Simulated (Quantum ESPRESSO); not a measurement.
# Li2O (Fm-3m): how pressure shifts the optical phonon

Aim: the Grüneisen parameter and the pressure coefficient of an optical mode of Li2O (Fm-3m).

Main program and level: Quantum ESPRESSO 7.5; DFT PBE, scalar-relativistic, plane waves, GBRV ultrasoft pseudopotentials.

## (1) The relaxed structure

It takes space group Fm-3m (No. 225, cubic). Conventional cell: a = 4.626 Å, b = 4.626 Å, c = 4.626 Å, α = 90.00°, β = 90.00°, γ = 90.00°. Nearest to Li lie 4 O at 2.00 Å. Nearest to O lie 8 Li at 2.00 Å. Farther neighbours and most contacts between anions are not listed.

As a file:

```xyz
3
Lattice="-2.3131 0.0000 2.3131 0.0000 2.3131 2.3131 -2.3131 2.3131 0.0000" Properties=species:S:1:pos:R:3 pbc="T T T"
Li   -3.4696    3.4696    3.4696
Li   -1.1565    1.1565    1.1565
O     0.0000    0.0000    0.0000
```

This is the cell after its relaxation at this level of theory, not the database cell from which that began.

## (2) Runs at several volumes

The relaxed cell is scaled uniformly; in this structure symmetry fixes all atoms, so nothing has to be relaxed anew. Each volume gets a ground state and a response at Γ. The mode followed is the highest one without the macroscopic field, of symmetry T2g; longitudinal polar modes lie higher. Cutoff 55 Ry, k mesh 8×8×8.

From the response at V/V₀ = 0.94:

The log of the run:

```text
[banners, grids, parts of the stress and lines that vanish by symmetry left out]
Program PHONON v.7.5
     Reading xml data from directory:

[...]
Exchange-correlation= PBE
                           (   1   4   3   4   0   0   0)
[...]
kinetic-energy cut-off    =      55.0000  Ry
     charge density cut-off    =     440.0000  Ry
     convergence threshold     =      1.0E-18
[...]
Exchange-correlation= PBE
                           (   1   4   3   4   0   0   0)
[...]
q = (   0.0000000   0.0000000   0.0000000 )
     49 Sym.Ops. (with q -> -q+G )
     G cutoff =  408.6818  (  24357 G-vectors)     FFT grid: ( 45, 45, 45)
     G cutoff =  204.3409  (   8657 G-vectors)  smooth grid: ( 30, 30, 30)
     number of k points=    29
[...]
Mode symmetry, O_h (m-3m)  point group:
[...]
Dielectric constant
[...]
End of electric fields calculation
          Dielectric constant in cartesian axis
          (       2.894804787       0.000000000      -0.000000000 )
          (       0.000000000       2.894804787       0.000000000 )
          (      -0.000000000       0.000000000       2.894804787 )
          Effective charges (d Force / dE) in cartesian axis without acoustic sum rule applied (asr)
           atom    1  Li    Mean Z*:        0.89556
      Ex  (        0.89556       -0.00000       -0.00000 )
      Ey  (       -0.00000        0.89556        0.00000 )
      Ez  (        0.00000        0.00000        0.89556 )
           atom    2  Li    Mean Z*:        0.89556
      Ex  (        0.89556       -0.00000       -0.00000 )
      Ey  (       -0.00000        0.89556        0.00000 )
      Ez  (       -0.00000        0.00000        0.89556 )
           atom    3  O     Mean Z*:       -1.79100
      Ex  (       -1.79100       -0.00000        0.00000 )
      Ey  (        0.00000       -1.79100       -0.00000 )
      Ez  (        0.00000       -0.00000       -1.79100 )
          Effective charges Sum: Mean:        0.00012
[...]
Effective charges (d Force / dE) in cartesian axis with asr applied:
           atom    1  Li    Mean Z*:        0.89552
[...]
atom    2  Li    Mean Z*:        0.89552
[...]
atom    3  O     Mean Z*:       -1.79103
[...]
Representation #   1 modes #   1   2   3
[...]
End of self-consistent calculation
     Convergence has been achieved
     Representation #   2 modes #   4   5   6
[...]
End of self-consistent calculation
     Convergence has been achieved
     Representation #   3 modes #   7   8   9
[...]
End of self-consistent calculation
     Convergence has been achieved
[...]
Dielectric constant in cartesian axis
          (       2.894804787       0.000000000      -0.000000000 )
          (       0.000000000       2.894804787       0.000000000 )
          (      -0.000000000       0.000000000       2.894804787 )
          Effective charges (d Force / dE) in cartesian axis without acoustic sum rule applied (asr)
           atom    1  Li    Mean Z*:        0.89556
      Ex  (        0.89556       -0.00000       -0.00000 )
      Ey  (       -0.00000        0.89556        0.00000 )
      Ez  (        0.00000        0.00000        0.89556 )
           atom    2  Li    Mean Z*:        0.89556
      Ex  (        0.89556       -0.00000       -0.00000 )
      Ey  (       -0.00000        0.89556        0.00000 )
      Ez  (       -0.00000        0.00000        0.89556 )
           atom    3  O     Mean Z*:       -1.79100
      Ex  (       -1.79100       -0.00000        0.00000 )
      Ey  (        0.00000       -1.79100       -0.00000 )
      Ez  (        0.00000       -0.00000       -1.79100 )
          Effective charges Sum: Mean:        0.00012
[...]
Effective charges (d Force / dE) in cartesian axis with asr applied:
           atom    1  Li    Mean Z*:        0.89552
[...]
atom    2  Li    Mean Z*:        0.89552
[...]
atom    3  O     Mean Z*:       -1.79103
[...]
q = (    0.000000000   0.000000000   0.000000000 )
[...]
freq (    1) =      -0.364652 [THz] =     -12.163491 [cm-1]
     freq (    2) =      -0.364652 [THz] =     -12.163491 [cm-1]
     freq (    3) =      -0.364652 [THz] =     -12.163491 [cm-1]
     freq (    4) =      14.270759 [THz] =     476.021270 [cm-1]
     freq (    5) =      14.270759 [THz] =     476.021270 [cm-1]
     freq (    6) =      14.270759 [THz] =     476.021270 [cm-1]
     freq (    7) =      16.702761 [THz] =     557.144140 [cm-1]
     freq (    8) =      16.702761 [THz] =     557.144140 [cm-1]
     freq (    9) =      16.702761 [THz] =     557.144140 [cm-1]
[...]
Mode symmetry, O_h (m-3m)  point group:
     freq (   1-   3) =        -12.2  [cm-1]   --> T_1u G_15  G_4- I
     freq (   4-   6) =        476.0  [cm-1]   --> T_1u G_15  G_4- I
     freq (   7-   9) =        557.1  [cm-1]   --> T_2g G_25' G_5+ R

   JOB DONE.
```

One volume, V/V₀ = 1.03, is held back as a test.

```tsv
V/V₀	volume (Å³/atom)	pressure (GPa)	ω (cm⁻¹)
0.94	7.755	5.42	557.14
0.97	8.003	2.45	538.07
1	8.250	-0.11	520.22
1.03	8.498	-2.33	held back
1.06	8.745	-4.24	487.77
```

## (3) The fit

The mode Grüneisen parameter is γ = −d ln ω / d ln V.

```tsv
ln(V/V₀)	ln ω
-0.0619	6.3228
-0.0305	6.2880
0.0000	6.2543
0.0583	6.1898
```

A straight line through these points has the slope -1.107, so γ = 1.11; at V/V₀ = 1.03 it predicts ω = exp(6.2543 − 0.0327) = 503.50 cm⁻¹.

A parabola of pressure against ln V through V/V₀ = 0.97, 1 and 1.03 gives the bulk modulus B = −dP/d ln V = 79 GPa at V₀. With ω₀ from the fitted line the pressure coefficient follows as dω/dP = γ ω₀ / B = 1.11 × 520.2 / 79 = 7.25 cm⁻¹/GPa.

## (4) The run that was held back

The log of the run:

```text
[banners, grids, parts of the stress and lines that vanish by symmetry left out]
[banner, memory and clock lines left out]
Program PHONON v.7.5

[...]
Exchange-correlation= PBE
                           (   1   4   3   4   0   0   0)
[...]
kinetic-energy cut-off    =      55.0000  Ry
     charge density cut-off    =     440.0000  Ry
     convergence threshold     =      1.0E-18
[...]
Exchange-correlation= PBE
                           (   1   4   3   4   0   0   0)
[...]
q = (   0.0000000   0.0000000   0.0000000 )
     49 Sym.Ops. (with q -> -q+G )
     G cutoff =  434.3684  (  26813 G-vectors)     FFT grid: ( 45, 45, 45)
     G cutoff =  217.1842  (   9409 G-vectors)  smooth grid: ( 30, 30, 30)
     number of k points=    29
[...]
Mode symmetry, O_h (m-3m)  point group:
[...]
Dielectric constant
[...]
End of electric fields calculation
          Dielectric constant in cartesian axis
          (       2.921111160       0.000000000      -0.000000000 )
          (       0.000000000       2.921111160       0.000000000 )
          (      -0.000000000       0.000000000       2.921111160 )
          Effective charges (d Force / dE) in cartesian axis without acoustic sum rule applied (asr)
           atom    1  Li    Mean Z*:        0.91058
      Ex  (        0.91058       -0.00000        0.00000 )
      Ey  (       -0.00000        0.91058        0.00000 )
      Ez  (        0.00000        0.00000        0.91058 )
           atom    2  Li    Mean Z*:        0.91058
      Ex  (        0.91058       -0.00000       -0.00000 )
[...]
(      -0.000000000       0.000000000       2.921111160 )
          Effective charges (d Force / dE) in cartesian axis without acoustic sum rule applied (asr)
           atom    1  Li    Mean Z*:        0.91058
      Ex  (        0.91058       -0.00000        0.00000 )
      Ey  (       -0.00000        0.91058        0.00000 )
      Ez  (        0.00000        0.00000        0.91058 )
           atom    2  Li    Mean Z*:        0.91058
      Ex  (        0.91058       -0.00000       -0.00000 )
      Ey  (       -0.00000        0.91058        0.00000 )
      Ez  (       -0.00000        0.00000        0.91058 )
           atom    3  O     Mean Z*:       -1.82061
      Ex  (       -1.82061        0.00000        0.00000 )
      Ey  (        0.00000       -1.82061        0.00000 )
      Ez  (        0.00000        0.00000       -1.82061 )
          Effective charges Sum: Mean:        0.00055
[...]
Effective charges (d Force / dE) in cartesian axis with asr applied:
           atom    1  Li    Mean Z*:        0.91040
[...]
atom    2  Li    Mean Z*:        0.91040
[...]
atom    3  O     Mean Z*:       -1.82080
[...]
q = (    0.000000000   0.000000000   0.000000000 )
[...]
freq (    1) =      -0.255966 [THz] =      -8.538100 [cm-1]
     freq (    2) =      -0.255966 [THz] =      -8.538100 [cm-1]
     freq (    3) =      -0.255966 [THz] =      -8.538100 [cm-1]
     freq (    4) =      11.987524 [THz] =     399.860746 [cm-1]
     freq (    5) =      11.987524 [THz] =     399.860746 [cm-1]
     freq (    6) =      11.987524 [THz] =     399.860746 [cm-1]
     freq (    7) =      15.095007 [THz] =     503.515246 [cm-1]
     freq (    8) =      15.095007 [THz] =     503.515246 [cm-1]
     freq (    9) =      15.095007 [THz] =     503.515246 [cm-1]
[...]
Mode symmetry, O_h (m-3m)  point group:
     freq (   1-   3) =         -8.5  [cm-1]   --> T_1u G_15  G_4- I
     freq (   4-   6) =        399.9  [cm-1]   --> T_1u G_15  G_4- I
     freq (   7-   9) =        503.5  [cm-1]   --> T_2g G_25' G_5+ R
```

It gives 503.52 cm⁻¹ against the predicted 503.50 cm⁻¹, a miss of 0.02 cm⁻¹.

## (5) Results

- mode Grüneisen parameter: 1.107
- bulk modulus: 79.4 GPa
- pressure coefficient: 7.25 cm⁻¹/GPa

The highest optical mode of Li2O (Fm-3m) without the LO-TO term stiffens by 7.25 cm⁻¹ a GPa near the relaxed volume, with γ = 1.11. The power law meets all 5 runs within 0.01 %. Such a coefficient turns a measured shift of this mode into a hydrostatic stress; uniaxial or biaxial stress splits the mode and needs deformation potentials. The acoustic modes of the response miss zero by 12 cm⁻¹, a numerical error that can touch the optical modes as well. These are harmonic values at zero temperature for the structure held cubic, which a run at Γ can't show to be stable; the bulk modulus rests on three points.

Measured cost of this study's runs, whether or not they are used above (PBE, Li2O, 3 atoms, k-mesh 8×8×8, cutoff 55 Ry), all on 4 MPI ranks of AMD EPYC 9B45 (Zen 5), shared host:

| program | run | runs | wall time |
| --- | --- | --- | --- |
| Quantum ESPRESSO's pw.x | SCF | 5 | 2.5 to 3.2 s each |
| Quantum ESPRESSO's ph.x | phonons by linear response | 5 | 21 to 22 s each |

Each time is that of one step. Some steps read the files of earlier runs, which need not all be listed here.

[Host names and launcher messages were left out of these logs when they were recorded.]

[Logs are printed without paths, hosts, clocks, repeated set-up lines and the standing remarks that a program may print on its own settings, such as how far it seeks lower states.]

[Hosts, paths, dates, database ids (printed as entryN), source tags and the programs' standing remarks are cut or masked in the printed files.]
